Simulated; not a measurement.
## Heat carried by phonons in CaF2 (Fluorite, Fm-3m)

Wanted: κ(T), lifetimes and mean free paths for CaF2 (Fluorite).

Measurements to reproduce:
- thermal conductivity 9.76 W/m/K near room temperature (given in “Predicting the lattice thermal conductivity of solids by solving the Boltzmann transport equation: AFLOW - AAPL an automated, accurate and efficient framework”, 2017, arXiv:1611.05481)

Main program and level: unnamed code; DFT LDA, scalar-relativistic, plane waves, PAW; PAW set soft_1.

## 1. Set-up

The structure is cubic, space group Fm-3m (No. 225). Conventional cell: a = 5.462 Å, b = 5.462 Å, c = 5.462 Å, α = 90.00°, β = 90.00°, γ = 90.00°. Ca has 8 F at 2.37 Å nearest. Nearest to F lie 4 Ca at 2.37 Å. Farther neighbours and most contacts between anions are not listed.

## 2. Probe on a coarse mesh

A cheap single point shows whether the cell is a metal or an insulator and how far it is from rest; that sets the k-mesh and the occupations of what follows.

input.yaml reads:

```yaml
crystal:
  lattice:
    - [0.0, 2.731, 2.731]
    - [2.731, 0.0, 2.731]
    - [2.731, 2.731, 0.0]
  atoms:
    - { symbol: Ca, position: [0.0, 0.0, 0.0] }
    - { symbol: F, position: [0.25, 0.25, 0.25] }
    - { symbol: F, position: [0.75, 0.75, 0.75] }
kpoints:
  mp_grid: { grid: [6, 6, 6] }
hamiltonian:
  xc: lda
  pseudopotentials: { kind: paw, paw: { folder: soft_1 }, xc_functional: pbe }
scf:
  occupations: { method: gaussian, width: 0.1 }
  lower_state_search: "off"
output:
  forces: true
  stress: true
  eigenvalues: true
```

Started as:

```console
> dft run input.yaml --threads 18 --pin off --max-ram 92160MiB --backend cuda --events-out ev --progress --plain --runs-dir out --max-vram 78GiB
```

Numbers of over 12 decimals in the logs are rounded to 6 here.

Log:

```text
Engine: dft, aarch64-unknown-linux-gnu
Pseudopotentials: kind: paw
Pseudopotential: Ca, paw, valence charge 10, recommended cutoff 420 eV (normal), soft_1/Ca.paw
Pseudopotential: F, paw, valence charge 7, recommended cutoff 420 eV (normal), soft_1/F.paw
Functional definition: SPW92
  exchange = slater_x
  correlation = pw_c
device memory: the entry about to start is reckoned to put 0.7 GiB on a device that reports 148.6 GiB free (of which the cap on the GPU budget leaves the run 78.0 GiB)
GPU FFT provider: cuFFT
GPU libraries: cuBLAS 13.8.1, cuFFT 12.4.0, cuSOLVER 12.3.2
GPU matrix products: emulated (plane waves: as basis.precision tells), large ones in fixed point in workspaces of 1.00 GiB
Crystal: 3 atoms, lattice volume = 40.738 Å³
Basis set: ecut = 420 eV, 821 PW (Γ)
Bands: 16, of which v1, the nominal top of the filled ones, is band 12 counted from 1 (11 counted from 0)
Symmetry: 48 space group operations
Space group: Fm-3m (ITA 225), of the structure as read, at distance tolerance 3.4e-5 Å
k-points: 16 of 216
Non-local potential: Ca, projectors of the file, l = 0: 3, l = 1: 2, l = 2: 2
Non-local potential: F, projectors of the file, l = 0: 2, l = 1: 2, l = 2: 1
PAW form: soft (Blöchl's): semilocal exchange-correlation on the pseudo side does not see the compensation charge
PAW frozen core: Ca, regenerated for the run's functional, and the local potential with it (the file was generated under x = pbe(κ = 0.804, μ = 0.219515), c = pbe(β = 0.066725))
PAW frozen core: F, regenerated for the run's functional, and the local potential with it (the file was generated under x = pbe(κ = 0.804, μ = 0.219515), c = pbe(β = 0.066725))
PAW one-centre angular grid: Ca, 110 points (default); XC on 64 Gauss nodes
PAW one-centre angular grid: F, 110 points (default); XC on 64 Gauss nodes
Initial density: superposition of atomic densities (chi_scale 0.1, normalization cell, long waves kept (reshape's long-wave potential 0.00 eV rms))
Initial wavefunctions: pseudopotential atomic-orbital guess
GPU buffer pool allocated for 19683 grid points (all kernels)
GPU transforms: local potential and band sums: pruned to the plane-wave sphere, on 25×25×25
Functional: x = slater, c = lda
SCF iter   1: F=—  HF=-3370.083679 eV  |F-HF|=—  |Δ(HF+E_count)|=         —  Δρ=1.79e-1  dr2=1.23e1  ethr=3.10e-3  ⟨swp⟩=6.6  Hψ=1521  notcnv=0
preconditioner: auto → none  [insulator: Δε(μ)=3.983 eV  Ē_g=15.542 eV  σ=0.100 eV  W_gap=1.00  n_scr=14 (ndim 8)  ℏωp=27.3 eV  f_vac=0.000  D(μ)=0.00/eV (n_scr^D=0)  ε∞_Penn≈4.1]
SCF iter   2: F=—  HF=-3366.687368 eV  |F-HF|=—  |Δ(HF+E_count)|=    3.40e0  Δρ=4.36e-2  dr2=4.10e-1  ethr=3.10e-3  ⟨swp⟩=3.9  Hψ=741  notcnv=0
SCF iter   3: F=—  HF=-3366.593227 eV  |F-HF|=—  |Δ(HF+E_count)|=   9.41e-2  Δρ=1.07e-2  dr2=2.68e-2  ethr=1.71e-3  ⟨swp⟩=2.4  Hψ=561  notcnv=0
SCF iter   4: F=—  HF=-3366.600334 eV  |F-HF|=—  |Δ(HF+E_count)|=   7.11e-3  Δρ=1.57e-3  dr2=9.43e-4  ethr=1.12e-4  ⟨swp⟩=2.9  Hψ=484  notcnv=0
SCF iter   5: F=—  HF=-3366.600642 eV  |F-HF|=—  |Δ(HF+E_count)|=   3.08e-4  Δρ=2.74e-4  dr2=2.08e-5  ethr=3.93e-6  ⟨swp⟩=2.4  Hψ=410  notcnv=0
SCF iter   6: F=—  HF=-3366.600629 eV  |F-HF|=—  |Δ(HF+E_count)|=   1.33e-5  Δρ=3.22e-5  dr2=2.48e-7  ethr=8.68e-8  ⟨swp⟩=2.0  Hψ=446  notcnv=0
SCF iter   7: F=-3366.600629 eV  HF=-3366.600629 eV  |F-HF|=6.95e-9  |Δ(HF+E_count)|=   6.44e-8  Δρ=3.62e-6  dr2=7.70e-9  ethr=4.17e-10  ⟨swp⟩=5.4  Hψ=1201  notcnv=0
SCF 1 converged in 7 iterations: F = -3366.600629 eV  dr2 = 7.70e-9
  greatest PAW one-centre occupation: 0.996 electrons in one spin orbital (limit 2), on the Ca atom at site 0 (counted from 0), in its partial waves of l = 0
SCF converged after 7 iterations
Free energy (F): -3366.600629 eV
Harris-Foulkes:  -3366.600629 eV  (|F-HF|=6.95e-9)
Internal energy: -3366.600629 eV  (E = F + TS)
E sigma→0 (E₀):  -3366.600629 eV
Fermi energy:    6.358725 eV
--- Per-component energies (eV) ---
  E_band       = -192.963369
  E_kinetic    = 647.311272
  E_local      = -1799.699238  (includes V_loc(G=0)·N_el)
  E_nonlocal   = 271.852094
  E_hartree    = 631.513466
  E_xc         = -278.067237
  E_vxc        = -354.650068  (∫ρ·V_xc dr)
  E_paw        = -1206.631710  (= ΣΔE_a)
  E_vpaw       = -220.805321  (= ΣTr[D̂ρ^β])
  E_aug_tail   = 0.001419  (compensation charges beyond the density's cutoff)
  E_ewald      = -1633.390363
  E_core_change = 0.509669  (= ΣΔE_core)
  E_smearing   = -0.000000  (= −TS)
  E_closure    = 0.000000  (closes the sum)
  Σ components = -3366.600629   (vs F -3366.600629, Δ=0.00e0)
--- Forces (eV/Å), atoms counted from 1 ---
  atom   1  Ca    -0.00000000     0.00000000     0.00000000
  atom   2  F     -0.00000000     0.00000000     0.00000000
  atom   3  F     -0.00000000     0.00000000    -0.00000000
  max |Σ_I F_I| component: 1.85e-17 eV/Å
--- Stress (GPa, compression-positive) ---
       -6.477681      -0.000000      -0.000000
        0.000000      -6.477681      -0.000000
       -0.000000      -0.000000      -6.477681
  P = ⅓ Tr σ = -6.4777 GPa (-64.777 kbar)
--- Band table (eV; the first three rows and the last of 16) ---
  k-point 0: bands = [... 8 lower, 0.7343, 2.6373, 2.6373, 2.6373, 9.8188, 11.9411, 11.9411, 14.0899]
  k-point 1: bands = [... 8 lower, 0.9581, 2.3231, 2.5100, 2.5100, 10.5005, 11.9973, 11.9973, 13.8441]
  k-point 2: bands = [... 8 lower, 1.3870, 1.8153, 2.2280, 2.2280, 11.7611, 12.1077, 12.1077, 13.5650]
  k-point 15: bands = [... 8 lower, 1.5161, 2.1680, 2.5829, 2.8342, 11.0133, 12.5074, 12.6565, 13.0907]
```

Wall time 1.1 s (1 × NVIDIA GB200 with 18 threads of Arm Neoverse V2, shared host); peak memory 0.95 GiB.

Numbers from this step:

| Property | Result |
| --- | --- |
| pressure | -6.478 GPa |
| gap on the k-mesh | 6.922 eV |
| volume per atom | 13.58 Å³/atom |

The start is under -6.5 GPa at this level and looks like an insulator or semiconductor on this mesh.

## 3. Finding the static equilibrium

The vibrations must be taken about the equilibrium of this functional, not about the starting cell, so the structure is relaxed.

input.yaml, the sections that differ from step 2:

```yaml
kpoints:
  mp_grid: { grid: [8, 8, 8] }
scf:
  occupations: { method: gaussian, width: 0.02 }
  lower_state_search: "off"
relax:
  adjacent_minimum: "off"
  f_tol: 0.005
  max_steps: 80
  cell: { stress_tol: 0.05 }
# crystal, hamiltonian, output: as in step 2
```

Log:

```text
[...]
Crystal: 3 atoms, lattice volume = 40.738 Å³
Basis set: ecut = 420 eV, 821 PW (Γ)
Bands: 16, of which v1, the nominal top of the filled ones, is band 12 counted from 1 (11 counted from 0)
Symmetry: 48 space group operations
[...]
k-points: 29 of 512
[...]
SCF iter   1: F=—  HF=-3370.083586 eV  |F-HF|=—  |Δ(HF+E_count)|=         —  Δρ=1.79e-1  dr2=1.23e1  ethr=3.10e-3  ⟨swp⟩=6.6  Hψ=2925  notcnv=0
[...]
SCF iter   2: F=—  HF=-3366.689012 eV  |F-HF|=—  |Δ(HF+E_count)|=    3.39e0  Δρ=4.38e-2  dr2=4.17e-1  ethr=3.10e-3  ⟨swp⟩=3.9  Hψ=1346  notcnv=0
[...]
SCF iter   7: F=-3366.600589 eV  HF=-3366.600589 eV  |F-HF|=6.89e-9  |Δ(HF+E_count)|=   6.90e-8  Δρ=3.65e-6  dr2=7.63e-9  ethr=4.17e-10  ⟨swp⟩=5.3  Hψ=2208  notcnv=0
SCF 1 converged in 7 iterations: F = -3366.600589 eV  dr2 = 7.63e-9
[...]
relax step   1: F+E_penalty+E_count = -3366.60058860 eV  Δ(F+E_penalty+E_count) = +0.000e0 eV  max|allowed force component| = 7.710e-18 eV/Å  Δτ_max = 0.0000 Å  P = -6.478 GPa  Ω = 40.738 Å³  (7 SCF iters, dr2 threshold 1.00e-7 eV, accepted)
[...]
Crystal: 3 atoms, lattice volume = 38.184 Å³
Basis set: ecut = 420 eV, 725 PW (Γ)
[...]
iter 1 solved again at ethr=5.97e-5 eV; its pass at ethr=3.10e-3 eV (dr2=1.43e-2 eV) is discarded
[...]
SCF iter   2: F=—  HF=-3366.670110 eV  |F-HF|=—  |Δ(HF+E_count)|=   5.48e-3  Δρ=3.87e-3  dr2=2.86e-3  ethr=5.97e-5  ⟨swp⟩=2.8  Hψ=873  notcnv=0
[...]
SCF iter   6: F=-3366.669311 eV  HF=-3366.669311 eV  |F-HF|=2.72e-9  |Δ(HF+E_count)|=   1.17e-7  Δρ=2.97e-6  dr2=3.08e-9  ethr=9.47e-10  ⟨swp⟩=2.2  Hψ=1507  notcnv=0
SCF 2 converged in 6 iterations: F = -3366.669311 eV  dr2 = 3.08e-9
relax step   2: F+E_penalty+E_count = -3366.66931079 eV  Δ(F+E_penalty+E_count) = -6.872e-2 eV  max|allowed force component| = 1.176e-17 eV/Å  Δτ_max = 0.0000 Å  P = -0.798 GPa  Ω = 38.184 Å³  energy of the carried Pulay correction = +8.255e-3 eV  (6 SCF iters, dr2 threshold 3.00e-7 eV, accepted)
[...]
Crystal: 3 atoms, lattice volume = 37.851 Å³
[...]
SCF 3 converged in 5 iterations: F = -3366.671168 eV  dr2 = 4.64e-9
relax step   3: F+E_penalty+E_count = -3366.67116769 eV  Δ(F+E_penalty+E_count) = -1.857e-3 eV  max|allowed force component| = 1.696e-17 eV/Å  Δτ_max = 0.0000 Å  P = +0.094 GPa  Ω = 37.851 Å³  energy of the carried Pulay correction = +9.372e-3 eV  (5 SCF iters, dr2 threshold 3.00e-7 eV, accepted)
[...]
relax step   4: F+E_penalty+E_count = -3366.67106057 eV  Δ(F+E_penalty+E_count) = +1.071e-4 eV  max|allowed force component| = 1.176e-17 eV/Å  Δτ_max = 0.0000 Å  P = -0.001 GPa  Ω = 37.886 Å³  energy of the carried Pulay correction = +9.255e-3 eV  (4 SCF iters, dr2 threshold 2.21e-8 eV, accepted)
[...]
relax step   5: F+E_penalty+E_count = -3366.66516117 eV  Δ(F+E_penalty+E_count) = +5.899e-3 eV  max|allowed force component| = 1.870e-17 eV/Å  Δτ_max = 0.0000 Å  P = -0.343 GPa  Ω = 37.886 Å³  stress off target by 3.43e-1 GPa  SCF on the basis re-selected at this cell (its energy is not comparable with the rows above)  (6 SCF iters)
[...]
relax step   6: F+E_penalty+E_count = -3366.66570484 eV  Δ(F+E_penalty+E_count) = -5.437e-4 eV  max|allowed force component| = 1.985e-17 eV/Å  Δτ_max = 0.0000 Å  P = +0.004 GPa  Ω = 37.760 Å³  energy of the carried Pulay correction = +4.104e-4 eV  (4 SCF iters, dr2 threshold 2.95e-7 eV, accepted)
[...]
SCF iter   1: F=—  HF=-3366.665295 eV  |F-HF|=—  |Δ(HF+E_count)|=         —  Δρ=2.84e-5  dr2=7.68e-8  ethr=1.35e-7  ⟨swp⟩=3.2  Hψ=4084  notcnv=0
[...]
SCF iter   2: F=—  HF=-3366.665324 eV  |F-HF|=—  |Δ(HF+E_count)|=   2.87e-5  Δρ=1.22e-5  dr2=1.98e-8  ethr=3.20e-10  ⟨swp⟩=2.4  Hψ=820  notcnv=0
[...]
SCF iter   5: F=-3366.665324 eV  HF=-3366.665324 eV  |F-HF|=2.27e-12  |Δ(HF+E_count)|=  2.23e-11  Δρ=1.70e-7  dr2=2.70e-12  ethr=1.00e-12  ⟨swp⟩=5.0  Hψ=1929  notcnv=0
SCF 7 converged in 5 iterations: F = -3366.665324 eV  dr2 = 2.70e-12
relax step   7: F+E_penalty+E_count = -3366.66532408 eV  Δ(F+E_penalty+E_count) = +3.808e-4 eV  max|allowed force component| = 1.542e-17 eV/Å  Δτ_max = 0.0000 Å  P = -0.009 GPa  Ω = 37.760 Å³  stress off target by 8.82e-3 GPa  SCF on the basis re-selected at this cell (its energy is not comparable with the rows above)  (5 SCF iters)
basis re-selected at this cell: Δ(F+E_penalty+E_count) = +3.808e-4 eV, ΔP = -0.013 GPa vs the last step (what re-selecting the basis moved, of the pressure what is left beyond the Pulay correction that the steps carried, after the strain that the cell walked since its last selection, with what the two solves' SCF thresholds leave and, on support functions, any second-order correction that the steps lacked; it is no m [...]
SCF converged after 5 iterations
Free energy (F): -3366.665324 eV
[...]
Internal energy: -3366.665324 eV  (E = F + TS)
E sigma→0 (E₀):  -3366.665324 eV
Fermi energy:    7.353782 eV
[...]
--- Stress (GPa, compression-positive) ---
       -0.008820      -0.000000      -0.000000
       -0.000000      -0.008820      -0.000000
       -0.000000      -0.000000      -0.008820
  P = ⅓ Tr σ = -0.0088 GPa (-0.088 kbar)
--- Band table (eV; the first three rows and the last of 29) ---
  k-point 0: bands = [... 8 lower, 1.2480, 3.3924, 3.3924, 3.3924, 11.0432, 12.9857, 12.9857, 15.4658]
  k-point 1: bands = [... 8 lower, 1.4061, 3.1872, 3.3106, 3.3106, 11.4616, 13.0275, 13.0275, 15.2935]
  k-point 2: bands = [... 8 lower, 1.7776, 2.7606, 3.1069, 3.1069, 12.3836, 13.1244, 13.1244, 15.0115]
  k-point 28: bands = [... 8 lower, 2.5204, 2.5204, 3.3390, 3.5610, 12.1030, 13.6812, 13.9825, 13.9825]
--- Relaxed structure (5 steps of the walk, 5 accepted, 2 SCFs on fresh bases) ---
  F+E_penalty+E_count = -3366.66532408 eV   max|allowed force component| = 1.542e-17 eV/Å   (the final SCF, on the basis selected at the relaxed cell)
  cell:  # Å, volume = 37.7599 Å³
    - [0, 2.662769, 2.662769]
    - [2.662769, 0, 2.662769]
    - [2.662769, 2.662769, 0]
  atoms:
    - { symbol: Ca, position: [0, 0, 0] }
    - { symbol: F, position: [0.25, 0.25, 0.25] }
    - { symbol: F, position: [0.75, 0.75, 0.75] }
```

Run time: 5.1 s. Hardware: 1 × NVIDIA GB200 with 18 threads; peak memory 0.95 GiB; 8.3 s of CPU time.

Step by step:

```
step  energy less that of the first step (eV)  largest force component (eV/Å)  pressure (GPa)  volume (Å³)
   1                                   0.0000                          0.0000           -6.48        40.74
   2                                  -0.0687                          0.0000           -0.80        38.18
   3                                  -0.0706                          0.0000            0.09        37.85
   4                                  -0.0705                          0.0000            0.00        37.89
   5                                  -0.0646                          0.0000           -0.34        37.89
   6                                  -0.0651                          0.0000            0.00        37.76
  7*                                  -0.0647                          0.0000           -0.01        37.76
```

Relaxation steps marked * repeat the geometry before them on a plane-wave basis chosen anew for their cell, so energy and pressure can jump there. The log counts 2 steps on a newly chosen plane-wave basis, not all of them marked here; energy and pressure can jump at such steps.

Forces are held to the 48 operations that the run works with; a distortion that breaks them can't arise in this run.

```
conventional cell, symmetrised  before  after  change
                         a (Å)   5.462  5.326  -2.5 %
                         b (Å)   5.462  5.326  -2.5 %
                         c (Å)   5.462  5.326  -2.5 %
              volume (Å³/atom)   13.58  12.59  -7.3 %
```

The relaxed structure:

```xyz
3
Lattice="0.0000 2.6628 2.6628 2.6628 0.0000 2.6628 2.6628 2.6628 0.0000" Properties=species:S:1:pos:R:3 pbc="T T T"
Ca    0.0000    0.0000    0.0000
F     1.3314    1.3314    1.3314
F     3.9942    3.9942    3.9942
```

This step gave:

- pressure: -0.008820 GPa
- gap on the k-mesh: 7.379 eV
- volume per atom: 12.59 Å³/atom

The relaxation ends with a pressure of -0.01 GPa.

## 4. Tight relaxation

The thresholds are tightened for a last relaxation ahead of the phonons, and where mesh or smearing change with them the cell follows.

input.yaml, the sections that differ from step 3:

```yaml
crystal:
  lattice:
    - [0.0, 2.6627687089, 2.6627687089]
    - [2.6627687089, 0.0, 2.6627687089]
    - [2.6627687089, 2.6627687089, 0.0]
  atoms:
    - { symbol: Ca, position: [0.0, 0.0, 0.0] }
    - { symbol: F, position: [0.25, 0.25, 0.25] }
    - { symbol: F, position: [0.75, 0.75, 0.75] }
scf:
  occupations: { method: fixed }
  lower_state_search: "off"
relax:
  adjacent_minimum: "off"
  f_tol: 0.001
  max_steps: 60
  cell: { stress_tol: 0.01 }
# kpoints, hamiltonian, output: as in step 3
```

Log:

```text
[...]
GPU FFT provider: cuFFT
GPU libraries: cuBLAS 13.8.1, cuFFT 12.4.0, cuSOLVER 12.3.2
[...]
Crystal: 3 atoms, lattice volume = 37.760 Å³
Basis set: ecut = 420 eV, 725 PW (Γ)
Bands: 16, of which v1, the nominal top of the filled ones, is band 12 counted from 1 (11 counted from 0)
Symmetry: 48 space group operations
[...]
k-points: 29 of 512
[...]
--- Relaxed structure (1 steps of the walk, 1 accepted, 1 SCFs on fresh bases) ---
[...]
cell:  # Å, volume = 37.7599 Å³
    - [0.0, 2.6627687089, 2.6627687089]
    - [2.6627687089, 0.0, 2.6627687089]
    - [2.6627687089, 2.6627687089, 0.0]
  atoms:
    - { symbol: Ca, position: [0.0, 0.0, 0.0] }
    - { symbol: F, position: [0.25, 0.25, 0.25] }
    - { symbol: F, position: [0.75, 0.75, 0.75] }
[key lines of the parts left out:]
SCF converged after 4 iterations
Free energy (F): -3366.665324 eV
Fermi energy:    3.664295 eV
P = ⅓ Tr σ = -0.0088 GPa (-0.088 kbar)
```

It took 1.9 s on 1 × NVIDIA GB200 with 18 threads; peak memory 0.97 GiB.

Little changed from the start: no atom moved by 0.005 Å and no cell edge by 0.1 %.

Numbers from this step:

```
pressure : -0.008819 GPa
```

The residual pressure is -0.0088 GPa, small enough for phonons.

## 5. A faulty attempt

This input was changed on purpose, to see how the program answers.

input.yaml, the sections that differ from step 4:

```yaml
scf:
  occupations: { method: fixed }
  lower_state_search: "off"
  max_iter: 50
output:
  eigenvalues: true
phonons:
  supercell: [2, 2, 2]
  dielectric: false
  third_order: { supercell: [2, 2, 2], pair_cutoff: 2.456 }
  lattice_thermal_conductivity:
    qmesh: [11, 11, 11]
    temperatures: [300]
    isotope_mass_variance: [{ species: Ca, variance: 0.0002976 }, { species: F, variance: 0.0 }]
    delta_function: { method: gaussian }
# crystal, kpoints, hamiltonian: as in step 4
# relax: removed
```

Log:

```text
Error: invalid value for `phonons.lattice_thermal_conductivity.delta_function.standard_deviation`: required by method: gaussian — the width has no default, since the result must be converged in it; set standard_deviation (e.g. 0.4 meV), or use method: tetrahedron, which has no width
```

Run time: 0.03 s. Hardware: 18 threads; peak memory 0.035 GiB.

The program refused the input before any cycle.

The program's message: “Error: invalid value for `phonons.lattice_thermal_conductivity.delta_function.standard_deviation`: required by method: gaussian — the width has no default, since the result must be converged in it; se …”

The fault put into the input: a Gaussian without its width.

(Continued in part 2 of 3.)

[Logs are printed without paths, hosts, clocks, repeated set-up lines and the standing remarks that a program may print on its own settings, such as how far it seeks lower states.]

[Hosts, paths, dates, database ids (printed as entryN), source tags and the programs' standing remarks are cut or masked in the printed files.]

[A step with changed settings may run another functional than the one named; its input shows which.]
